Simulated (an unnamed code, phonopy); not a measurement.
## Sc: zero-point energy against volume, fitted and tested on a withheld row

System: Sc, 2 Sc in the cell, space group P6_3/mmc. From the study “Sc (P6_3/mmc): a volume series of phonon spectra”.

Method: DFT PBEsol, scalar-relativistic, plane waves, PAW (unnamed code). Settings shared by all rows: cutoff 420 eV. The q-mesh is coarse, and the expansion can converge slowly with it.

Computed values, one withheld:

| volume (Å³/atom) | zero-point energy (meV/atom) |
| --- | --- |
| 22.923 | 30.966 |
| 23.277 | ? |
| 23.632 | 30.060 |
| 23.986 | 29.607 |
| 24.341 | 29.153 |
| 24.813 | 28.547 |

**Question.** What zero-point energy should the row at volume = 23.277 Å³/atom hold? Fit a suitable law to the other rows.

**Law.** The zero-point energy is half the sum of ħω, so with a mean Grüneisen parameter its logarithm is a straight line in u = ln(V/23.986). In symbols, ln E_zp = c0 + c1 u, with zero-point energy in meV/atom.

**Fit.** Least squares on 5 rows: the means are -0.002322 for u and 3.38966 for ln E_zp; the sums about the means are Sxx = 0.0036138 and Sxy = -0.00370216. So c1 = Sxy/Sxx = -1.02445 and c0 = 3.38966 − c1 × (-0.002322) = 3.38728.

| volume (Å³/atom) | u | ln E_zp | computed | fit | computed − fit |
| --- | --- | --- | --- | --- | --- |
| 22.923 | -0.04533 | 3.4329 | 30.966 | 30.9917 | -0.0257 |
| 23.632 | -0.014869 | 3.4032 | 30.060 | 30.0395 | 0.0205 |
| 23.986 | 0 | 3.3880 | 29.607 | 29.5854 | 0.0216 |
| 24.341 | 0.014692 | 3.3726 | 29.153 | 29.1434 | 0.0096 |
| 24.813 | 0.033897 | 3.3516 | 28.547 | 28.5756 | -0.0286 |

The slope gives a mean γ = −c1 = 1.02, weighted by frequency.

**Prediction.** At volume = 23.277 Å³/atom, u = -0.030005, the fit gives ln E_zp = 3.4180, so the law predicts 30.5089 meV/atom. The computed value is 30.514 meV/atom, 0.0051 above the prediction (under 0.1 % of it). The row lies between fitted rows, so this is an interpolation.

Wall times in the study that this comes from, which may hold more runs than are used here (unnamed code, Sc, 2 atoms, cutoff 420 eV), all on 8 threads of Arm Neoverse V1, shared host:

| run | level | k-mesh | q-mesh | runs | wall time |
| --- | --- | --- | --- | --- | --- |
| SCF | PBEsol, spin-polarised | 6×6×4 | – | 1 | 1.5 s |
| cell relaxation | PBEsol | 15×15×8 | – | 7 | 2.1 to 4.2 s each |
| DFPT phonons | PBEsol | 15×15×8 | 3×3×2 | 6 | 59 to 63 s each |

[Hosts, paths, dates, database ids (printed as entryN), source tags and the programs' standing remarks are cut or masked in the printed files.]

[A step with changed settings may run another functional than the one named; its input shows which.]
